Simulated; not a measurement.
# The vacancy V_Cl in KCl (Fm-3m) at charge 0, part 2 of 2

How does the lattice of KCl (Fm-3m) respond to V_Cl at charge 0, and which states lie at the filling edge? The model is a cell of 32 host atoms with 1 Cl taken out.

Plane-wave PAW DFT, PBE; relaxation and single points of a defect supercell.

So far: Starting point; Geometry, PBE.

### Step 3. Levels and charges at this geometry

Level of this step: plane-wave PAW DFT, PBE; single point of a neutral defect supercell on the structure relaxed with PBE; PAW set soft_1.

This run also reports how far each state near the gap is spread, and the spin density at the nuclei.

File q0_M1.point/input.yaml:

```yaml
crystal:
  checkpoint: "../q0_M1.relax.run"
  host: checkpoint
basis:
  ecutwfc: 420
  xc_grid: 2
hamiltonian:
  xc: pbe
  pseudopotentials: { kind: paw, paw: { folder: soft_1 } }
kpoints:
  mp_grid: { grid: [1, 1, 1], shift: [0.25, 0.25, 0.25] }
magnetization:
  spin_polarized: true
  initial_magnetization: 1
  spin_locking: { lock_magnetization: hard }
scf:
  occupations: { method: fixed }
  max_iter: 80
output:
  forces: true
  eigenvalues: true
  charged_corrections:
    epsilon: 2.28
    static_epsilon: 5.56
    defect_position: [0.5, 0.5, 0.5]
  eigenstates: { localisation: true }
  populations: true
  efg: {}
  band_densities: [{ bands: [v1, v1] }, { bands: [c1, c1] }]
  write_density: true
  write_potential: true
  volumetric_format: npy
checkpoint:
  read: "../q0_M1.relax.run"
  write: "../q0_M1.point.run"
  compress: false
  write_wavefunctions: false
  write_every: 100000
```

Run with:

```sh
> dft run input.yaml --threads 4 --pin off --max-ram 15073MiB --backend cpu --events-out ev --progress --plain --runs-dir out
```

Numbers of over 12 decimals in the logs are rounded to 6 here.

Output:

```text
[...]
crystal.checkpoint: the structure is that of <dir>, a `relax` run, at its step 4: its result, under pbe at a charge of 0 e; 31 atoms read, 0 with a starting moment; crystal.structure_sha256 for this input is
[...]
Crystal: 31 atoms, lattice volume = 1037.757 Å³
Basis set: ecut = 420 eV, 20377 PW (Γ), exchange–correlation on 150×150×150 points (8 copies of the dense FFT grid, shifted against one another)
Bands: 156, of which v1, the nominal top of the filled ones, is band 125 counted from 1 (124 counted from 0)
Symmetry: 1 space group operations
[...]
k-points: 1
[...]
Starting moments: Σ|m| = 1 μB on 31 of 31 sites; this step starts from the density that it was given
[...]
SCF iter   1: F=—  HF=-40855.757210 eV  |F-HF|=—  |Δ(HF+E_count)|=         —  Δρ=1.26e-6 (↑1.26e-6 ↓1.25e-6)  dr2=9.20e-8  dr2_m=1.20e-10  M=1.000 μB ∫|m|=1.007 μB  β_m=0.30  ethr=1.17e-10  ⟨swp⟩=3.5  Hψ=511  notcnv=0
[...]
SCF iter   2: F=-40855.757210 eV  HF=-40855.757210 eV  |F-HF|=1.32e-8  |Δ(HF+E_count)|=   9.68e-9  Δρ=8.66e-7 (↑8.66e-7 ↓8.48e-7)  dr2=4.82e-8  dr2_m=7.21e-11  M=1.000 μB ∫|m|=1.007 μB  ethr=3.70e-11  ⟨swp⟩=8.0  Hψ=1707  notcnv=0
SCF 1 converged in 2 iterations: F = -40855.757210 eV  dr2 = 4.82e-8
[...]
SCF converged after 2 iterations
Magnetization: 1.0000 μB (125.0000 up, 124.0000 down)
Absolute magnetization: 1.0073 μB (∫|ρ↑−ρ↓|, with the PAW one-centre terms)
[...]
Per-site moments (μB) at R_I (Å): [(0.00032879, 1.314904), (0.000359507, 1.313624), (0.000328728, 1.314880), [... 28 left out ...]
Free energy (F): -40855.757210 eV
[...]
Internal energy: -40855.757210 eV  (E = F + TS)
E sigma→0 (E₀):  -40855.757210 eV
Fermi energy:    4.722198 (↑ 4.722198, ↓ 0.247309) eV
[...]
--- Forces (eV/Å), atoms counted from 1 ---
  atom   1  K     -0.00085948    -0.00027693    -0.00138015
  atom   2  K      0.00083331     0.00099644     0.00060366
  [... 3 atoms left out ...]
  atom   6  K      0.00136846     0.00180388    -0.00166174
  atom   7  K     -0.00002578    -0.00072006    -0.00153269
  [... 2 atoms left out ...]
  atom  10  K     -0.00007125     0.00216585    -0.00273302
  [... 1 atom left out ...]
  atom  12  K      0.00061214     0.00009888     0.00031422
  [... 2 atoms left out ...]
  atom  15  K      0.00017778     0.00102689    -0.00274934
  atom  16  K     -0.00021925    -0.00169725    -0.00250602
  [... 5 atoms left out ...]
  atom  22  Cl     0.00012914    -0.00045474     0.00234033
  [... 4 atoms left out ...]
  atom  27  Cl     0.00106437    -0.00129786    -0.00150111
  atom  28  Cl     0.00004362    -0.00145399     0.00031830
  [... 1 atom left out ...]
  atom  30  Cl    -0.00065350    -0.00057684     0.00188323
  [... 1 atom left out ...]
  max |Σ_I F_I| component: 1.80e-4 eV/Å
--- PAW observables at the nuclei: V_zz in 10²¹ V/m², potentials from the cell's mean, atoms counted from 1 ---
  [... 10 lines on atoms farther from the defect left out ...]
  atom   6  K  V_zz =    +0.398885   η = 0.0018   by run symmetry: allowed
            electrostatic potential = -2061.829910 V   contact ρ = 35087.106807 e/Å³   contact ρ_s (e/Å³): all electrons +0.614198, valence +0.612542
  atom   7  K  V_zz =    +0.401154   η = 0.0285   by run symmetry: allowed
[...]
atom  10  K  V_zz =    +0.403721   η = 0.0074   by run symmetry: allowed
[...]
atom  12  K  V_zz =    +0.405504   η = 0.0105   by run symmetry: allowed
[...]
atom  15  K  V_zz =    +0.411539   η = 0.0110   by run symmetry: allowed
[...]
atom  16  K  V_zz =    +0.405067   η = 0.0382   by run symmetry: allowed
[...]
atom  22  Cl V_zz =    -0.070967   η = 0.7505   by run symmetry: allowed
[...]
atom  27  Cl V_zz =    -0.070896   η = 0.6699   by run symmetry: allowed
[...]
atom  28  Cl V_zz =    -0.071485   η = 0.6420   by run symmetry: allowed
[...]
atom  30  Cl V_zz =    -0.071906   η = 0.7145   by run symmetry: allowed
[...]
--- Band table (eV) ---
[...]
--- Löwdin populations: 31 sites ---
  site symbol       q [e]    m [muB]
     0      K      8.2405     0.0013
     1      K      8.2405     0.0002
  [... 3 atoms left out ...]
     5      K      8.3246     0.1143
     6      K      8.3245     0.1141
  [... 2 atoms left out ...]
     9      K      8.3243     0.1139
  [... 1 atom left out ...]
    11      K      8.3243     0.1139
  [... 2 atoms left out ...]
    14      K      8.3243     0.1139
    15      K      8.3238     0.1133
  [... 5 atoms left out ...]
    21     Cl      7.7090     0.0072
  [... 4 atoms left out ...]
    26     Cl      7.7090     0.0071
    27     Cl      7.7090     0.0071
  [... 1 atom left out ...]
    29     Cl      7.7090     0.0071
  [... 1 atom left out ...]
  spilling = 0.004060 (of n_electrons = 249.000000)
--- Band densities, each state counted as filled ---
  window                                       electrons  max residual (eV)  cut levels
  bands: [v1, v1]                    1.000000 + 1.000000             4.7e-5           0
  bands: [c1, c1]                    1.000000 + 1.000000             1.9e-4           2
```

Run time: 16 s. Hardware: 4 threads of Arm Neoverse V1, shared host; peak memory 1.8 GiB.

States next to the filling edge at the first k-point, on the run's own zero (eigenstates.tsv). The participation number counts the atoms that a state is spread over, of 31; bands count from 0.

```
spin  band  energy (eV)  occupation  participation  largest share on  share
down   118        0.222        1.00           13.6              Cl18   0.11
down   119        0.246        1.00           15.0              Cl19   0.11
down   120        0.246        1.00           15.0              Cl17   0.10
down   121        0.247        1.00           14.8              Cl30   0.09
down   122        0.247        1.00           14.4              Cl28   0.10
down   123        0.247        1.00           14.5              Cl27   0.10
down   124        5.336        0.00            9.3                K6   0.13
down   125        6.487        0.00           25.4              Cl24   0.06
down   126        6.487        0.00           24.9               K10   0.06
down   127        6.487        0.00           24.9                K6   0.07
down   128        7.368        0.00           21.8               K16   0.09
  up   119        0.242        1.00           15.1              Cl19   0.11
  up   120        0.243        1.00           15.1              Cl17   0.10
  up   121        0.244        1.00           14.9              Cl19   0.10
  up   122        0.244        1.00           14.4              Cl28   0.10
  up   123        0.244        1.00           14.4              Cl27   0.10
  up   124        4.722        1.00            8.1                K6   0.14
  up   125        6.429        0.00           22.5                K6   0.09
  up   126        6.429        0.00           22.7               K10   0.08
  up   127        6.430        0.00           23.6                K7   0.07
  up   128        7.254        0.00           21.0               K16   0.10
  up   129        7.255        0.00           21.1               K10   0.09
```

Under PBE at one point at (¼, ¼, ¼), the highest filled state is spin up, spread over 8 of 31 atoms, and the lowest empty one, 0.61 eV above it, is spin down, spread over 9 of 31 atoms.

Valence electrons by atom (Löwdin), nearest atoms first, with the excess over far atoms of the same element, which can also hold differences between inequivalent host sites (the log counts sites from 0):

```
atom  distance from the centre (Å)  electrons  excess
  K7                          3.20      8.324   0.084
 K16                          3.20      8.324   0.083
 K10                          3.21      8.324   0.084
 K12                          3.21      8.324   0.084
 K15                          3.21      8.324   0.084
  K6                          3.22      8.325   0.084
Cl27                          4.51      7.709  -0.001
Cl30                          4.51      7.709  -0.001
```

The atoms' spheres hold 0.17 of the 1 μB, none over 0.02 μB.

Contact couplings A = (2/3) μ0 ge μB gN μN ρs / (2S h), for each element's most abundant magnetic isotope:

```
atom  isotope  distance from the centre (Å)  contact spin density (e/Å³)  A (MHz)
  K6      39K                          3.22                        0.614     19.0
  K7      39K                          3.20                        0.613     19.0
 K12      39K                          3.21                        0.611     18.9
 K10      39K                          3.21                        0.611     18.9
 K15      39K                          3.21                        0.611     18.9
 K16      39K                          3.20                        0.606     18.8
Cl18     35Cl                          4.52                        0.105      6.8
Cl22     35Cl                          4.51                        0.105      6.8
Cl24     35Cl                          4.51                        0.105      6.8
Cl26     35Cl                          4.52                        0.105      6.8
```

Spin density in the ac plane at fractional y = 0.500, through the centre, with atoms of K and Cl within 0.45 Å of it.

Ten even steps from '0' (-0.02 × 1e-2 e/Å³) to '9' (3.02 × 1e-2 e/Å³), each cell a mean:
```
0000000000000000000000000000000
0000000000000000000000000000000
0000000000000000000000000000000
0000000000000000000000000000000
0000000000000000000000001100000
0000000001000000000000210000000
0000000011000011221100220000000
0000000000001123333210000000000
0000000000012345565432100000000
0000000000124567877643110000000
0000000001245789998653210000000
0000000012357899998643210000000
0000000012467899987542100000000
0000000012457888875421000000000
0000000012346677654210000000000
0000000000234454432100000000000
0000000110012232211000010000000
0000000132001111100000100000000
0000001000000000000000000000000
0000001000000000000000000000000
0000000000000000000000000000000
0000000000000000000000000000000
0000000000000000000000000000000
0000000000000000000000000000000
```
Columns run along a (11.0 Å), rows up along c (11.0 Å). Atoms in or near the plane, at fractional coordinates: K at (0.00, 0.50), K at (0.25, 0.25), K at (0.50, 0.00), K at (0.75, 0.75), Cl at (0.00, 0.00), Cl at (0.25, 0.75), Cl at (0.75, 0.25).

Valence density in the ac plane at fractional y = 0.500, through the centre, with atoms of K and Cl within 0.45 Å of it. It is the smooth field of the valence electrons, not physical close to the nuclei.

Values in e/Å³, 13 rows by 16 columns, each cell a mean:
```
1.2 0.3 0.0 0.0 0.0 0.0 0.4 2.3 2.0 0.3 0.0 0.0 0.0 0.0 0.5 1.3
0.1 0.0 0.0 0.1 0.2 0.2 0.1 0.2 0.1 0.0 0.0 0.1 0.2 0.1 0.1 0.2
0.0 0.0 0.2 1.0 1.3 0.7 0.1 0.0 0.0 0.0 0.1 1.4 2.7 0.8 0.0 0.0
0.0 0.0 0.5 1.4 1.3 0.5 0.0 0.0 0.0 0.0 0.4 2.7 2.8 0.5 0.0 0.0
0.1 0.1 0.2 0.5 0.3 0.1 0.0 0.0 0.0 0.0 0.1 0.4 0.2 0.0 0.0 0.0
1.8 0.6 0.1 0.0 0.0 0.0 0.0 0.0 0.0 0.0 0.0 0.0 0.0 0.0 0.1 0.8
3.5 0.7 0.0 0.0 0.0 0.0 0.0 0.0 0.0 0.0 0.0 0.0 0.0 0.0 0.4 3.0
0.6 0.1 0.0 0.0 0.0 0.0 0.0 0.0 0.0 0.0 0.0 0.0 0.1 0.1 0.2 0.9
0.0 0.0 0.0 0.3 0.9 0.3 0.0 0.0 0.0 0.0 0.1 0.4 0.8 0.4 0.1 0.0
0.0 0.0 0.3 2.8 3.6 0.8 0.0 0.0 0.0 0.0 0.4 1.3 1.3 0.8 0.1 0.0
0.0 0.0 0.3 1.6 1.2 0.1 0.0 0.0 0.0 0.1 0.4 1.1 0.9 0.2 0.0 0.0
0.5 0.3 0.1 0.1 0.0 0.0 0.0 0.1 0.4 0.2 0.1 0.1 0.1 0.0 0.0 0.2
1.4 0.8 0.1 0.0 0.0 0.0 0.2 2.1 3.3 0.9 0.0 0.0 0.0 0.0 0.3 1.2
```
Columns run along a (11.0 Å), rows up along c (11.0 Å). Atoms in or near the plane, at fractional coordinates: K at (0.00, 0.50), K at (0.25, 0.25), K at (0.50, 0.00), K at (0.75, 0.75), Cl at (0.00, 0.00), Cl at (0.25, 0.75), Cl at (0.75, 0.25).

Electrostatic potential energy in the ac plane at fractional y = 0.500, through the centre, with atoms of K and Cl within 0.45 Å of it. With pseudopotentials it is smooth inside the atoms' cores, unlike the true potential.

Ten even steps from '_' (-38 eV) to '@' (8 eV), each cell a mean:
```
__::##@@@@@@@@@@@@@@@@@@%%==______==%%@@@@@@@@@@@@@@@@@@##::__
++%%@@@@@@@@@@@@@@@@@@@@%%**====**%%@@@@@@@@@@@@@@@@@@@@%%++==
@@@@@@@@@@@@@@@@@@@@@@@@@@%%%%%%%%@@@@@@@@@@@@@@@@@@@@@@@@@@@@
@@@@@@@@@@@@@@%%##%%@@@@@@@@@@@@@@@@@@@@@@@@%%##**##%%@@@@@@@@
@@@@@@@@@@@@**--..::**@@@@@@@@@@@@@@@@@@@@##==....--##%%@@@@@@
@@@@@@@@@@##..______**@@@@@@@@@@@@@@@@@@%%==______::##@@@@@@@@
@@@@@@@@@@**..____--%%@@@@@@@@@@@@@@@@@@##--____..++%%@@@@@@@@
@@@@@@@@@@%%++==**%%@@@@@@@@@@@@@@@@@@@@%%**====**%%@@@@@@@@@@
@@@@@@@@@@@@@@@@@@@@@@@@@@@@@@@@@@@@@@@@@@%%%%%%@@@@@@@@@@@@@@
######%%@@@@@@@@@@@@@@@@@@@@@@@@@@@@@@@@@@@@@@@@@@@@@@@@@@@@%%
....==%%@@@@@@@@@@@@@@@@@@@@@@@@@@@@@@@@@@@@@@@@@@@@@@@@%%##--
____==%%@@@@@@@@@@@@@@@@@@@@@@@@@@@@@@@@@@@@@@@@@@@@@@@@##--__
__::**%%@@@@@@@@@@@@@@@@@@@@@@@@@@@@@@@@@@@@@@@@@@@@@@%%**..__
==##%%@@@@@@@@@@@@@@@@@@@@@@@@@@@@@@@@@@@@@@@@@@@@@@@@%%##++--
%%@@@@@@@@@@@@@@@@@@@@@@@@@@@@@@@@@@@@@@@@@@@@@@@@@@@@@@%%%%%%
@@@@@@@@@@@@%%%%####%%@@@@@@@@@@@@@@@@@@@@@@@@%%##%%@@@@@@@@@@
@@@@@@@@@@%%**::..::**%%@@@@@@@@@@@@@@@@@@%%==::..==%%@@@@@@@@
@@@@@@@@%%**..______++%%@@@@@@@@@@@@@@@@@@==______::%%@@@@@@@@
@@@@@@@@%%++______--##@@@@@@@@@@@@@@@@@@%%--____..**@@@@@@@@@@
@@@@@@@@%%**==--++##@@@@@@@@@@@@@@@@@@@@@@**==++##@@@@@@@@@@@@
@@@@@@@@@@%%%%%%%%@@@@@@@@@@@@@@@@@@@@@@@@@@@@@@@@@@@@@@@@@@@@
%%##%%@@@@@@@@@@@@@@@@@@@@@@%%##**##%%@@@@@@@@@@@@@@@@@@@@@@@@
..::++@@@@@@@@@@@@@@@@@@@@%%++::..--**%%@@@@@@@@@@@@@@@@@@##--
____==@@@@@@@@@@@@@@@@@@%%++______..**%%@@@@@@@@@@@@@@@@%%--__
```
Columns run along a (11.0 Å; values clipped at the 3rd and 97th percentile), rows up along c (11.0 Å). Atoms in or near the plane, at fractional coordinates: K at (0.00, 0.50), K at (0.25, 0.25), K at (0.50, 0.00), K at (0.75, 0.75), Cl at (0.00, 0.00), Cl at (0.25, 0.75), Cl at (0.75, 0.25).

### Step 4. A series in k-mesh

File q0_M1.s0/input.yaml:

```yaml
crystal:
  checkpoint: "../q0_M1.relax.run"
  host: checkpoint
basis:
  ecutwfc: 420
  xc_grid: 2
hamiltonian:
  xc: pbe
  pseudopotentials: { kind: paw, paw: { folder: soft_1 } }
kpoints:
  mp_grid: { grid: [1, 1, 1] }
magnetization:
  spin_polarized: true
  initial_magnetization: 1
  spin_locking: { lock_magnetization: hard }
scf:
  occupations: { method: fermi_dirac, width: 0.01 }
  max_iter: 80
output:
  forces: true
  eigenvalues: true
  charged_corrections:
    epsilon: 2.28
    static_epsilon: 5.56
    defect_position: [0.5, 0.5, 0.5]
checkpoint:
  read: "../q0_M1.relax.run"
  write: "../q0_M1.s0.run"
  compress: false
  write_wavefunctions: false
  write_every: 100000
```

Single points on the same structure, on Arm Neoverse V1, shared host:

```
          setting  threads  energy less the last (eV)  largest force (eV/Å)  SCF cycles     time  peak memory (GiB)
      1x1x1 Gamma        4                    -0.0375                 0.068           7     11 s                1.3
1x1x1 zone corner        4                     0.1269                 0.005           6    9.3 s                1.6
      2x2x2 Gamma        4                     0.0016                 0.018           7     81 s                4.1
    2x2x2 shifted        4                    -0.0005                 0.020           7     83 s                3.3
      3x3x3 Gamma        4                     0.0000                 0.019           7  4.8 min                5.0
```

From the caveats of place-levels on the PBE run of this state at one point at (¼, ¼, ¼), each cut to its opening words:

- charge 0 (1 μB): flagged: stability check not made

### Step 5. Results

- charge: 0
- total moment: 1.00 μB, locked in the input
- energy gained in the first finished relaxation of this state as set up: 0.07 eV, from the randomly displaced start
- largest displacement from the ideal sites: 0.02 Å
- atoms nearest to the centre: K 3.20, K 3.20, K 3.21, K 3.21, K 3.21, K 3.22 Å
- highest filled state at the first k-point: spin up, spread over 8 of 31 atoms
- lowest empty state at the first k-point: 0.61 eV above it, spin down, spread over 9 of 31 atoms
- largest contact hyperfine coupling: 19.0 MHz (39K, K6)

**Reading.** At charge 0 the cell relaxes by 0.07 eV from its start (a figure that depends in part on that start) in its first finished relaxation; after the last one (PBE) atoms stand up to 0.02 Å from the ideal sites; at the first k-point the highest filled state is spread over 8 of 31 atoms and the lowest empty one lies 0.61 eV above it. place-levels (PBE) holds charge 0 at 1 μB, and puts (+1/0) at 4.10 eV and (0/−1) at 5.18 eV (with band filling) above the valence top, with a gap of 5.05 eV. The energy fell by 0.074 eV from the randomly displaced start; against the sites as typed, K16 ends farthest off, by 0.02 Å, once the mean shift is taken out. Keep in mind: one k-point off the zone centre stands for the whole zone; PBE makes the gap too small and tends to spread out bound carriers.

[Logs are printed without paths, hosts, clocks, repeated set-up lines and the standing remarks that a program may print on its own settings, such as how far it seeks lower states.]

[Hosts, paths, dates, database ids (printed as entryN), source tags and the programs' standing remarks are cut or masked in the printed files.]

[A defect's name tells the site on which it was built; relaxed atoms can leave that site.]

[For some hosts the program warned that the k-mesh of the response run may be too coarse for force constants and the static dielectric constant; such warnings are not shown here.]
